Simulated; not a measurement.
Records of electronic-structure calculations. Some values are withheld and marked by numbers in brackets.

### Bands by layer and vacuum level of monolayer AlClO

The cell holds 6 atoms: 2 Cl, 2 Al and 2 O. Cell: a = 3.122 Å, b = 3.622 Å, c = 19.602 Å, α = 90.0°, β = 90.0°, γ = 90.0°. It derives from AlClO. How the cell was made: sheets cut from a layered crystal; 1 sheet.; then relaxed. Regions: L1, 1 atom (1 Cl); L2, 2 atoms (1 O and 1 Al); L3, 2 atoms (1 Al and 1 O); rest, 1 atom (1 Cl). Vacuum lies along c.

```
method                        : DFT, PBEsol, plane-wave PAW, default files, scalar-relativistic
program                       : unnamed code
settings of one run           : cutoff 420 eV, 8×8×1 k-mesh, Fermi-Dirac occupations, smearing width 0.02 eV, photon energies (21.2, 40.8, 150, 1486.7, 8047.8) eV, gaussian fwhm 0.45 eV, lorentzian fwhm at zero 0.1 eV, sample temperature 77 K, light linear, analyser angle 30 deg from the beam (unpolarised) or the polarisation (linear), emission gaussian fwhm 0.5 eV, emission angle 60 deg from the normal, DOS method Gaussian, spectral half width 0.1 eV, supercell matrix ([1, 0, 0], [0, 1, 0], [0, 0, 1]), primitive lattice ([3.122137, 0.0, 0.0], [0.0, 3.62162, 0.0], [0.0, 0.0, 19.602]) Å, paw
cost                          : 4 runs, 2 min in all on 2 threads of Intel Xeon Platinum 8375C at 2.90GHz (Ice Lake), shared host (the runs of this entry)
notes                         : The program’s warnings: xc potential rough in thin density. The affinity uses the Kohn–Sham gap, which is too small, so the true affinity is lower and the true ionisation potential usually higher.
ionisation potential          : [1]
electron affinity (Kohn–Sham) : 1.85 eV
```

**Question.** What are the withheld values?

[1] ionisation potential (AlClO): 7.83 eV. The valence top of monolayer AlClO lies 7.83 eV below the vacuum and the lowest empty level 1.85 eV.

[Logs are printed without paths, hosts, clocks, repeated set-up lines and the standing remarks that a program may print on its own settings, such as how far it seeks lower states.]

[Hosts, paths, dates, database ids (printed as entryN), source tags and the programs' standing remarks are cut or masked in the printed files.]

[Maps of the electrostatic potential energy from the program leave out the sawtooth potential of an applied field or a dipole correction, so their vacuum need not be flat; work functions include it.]
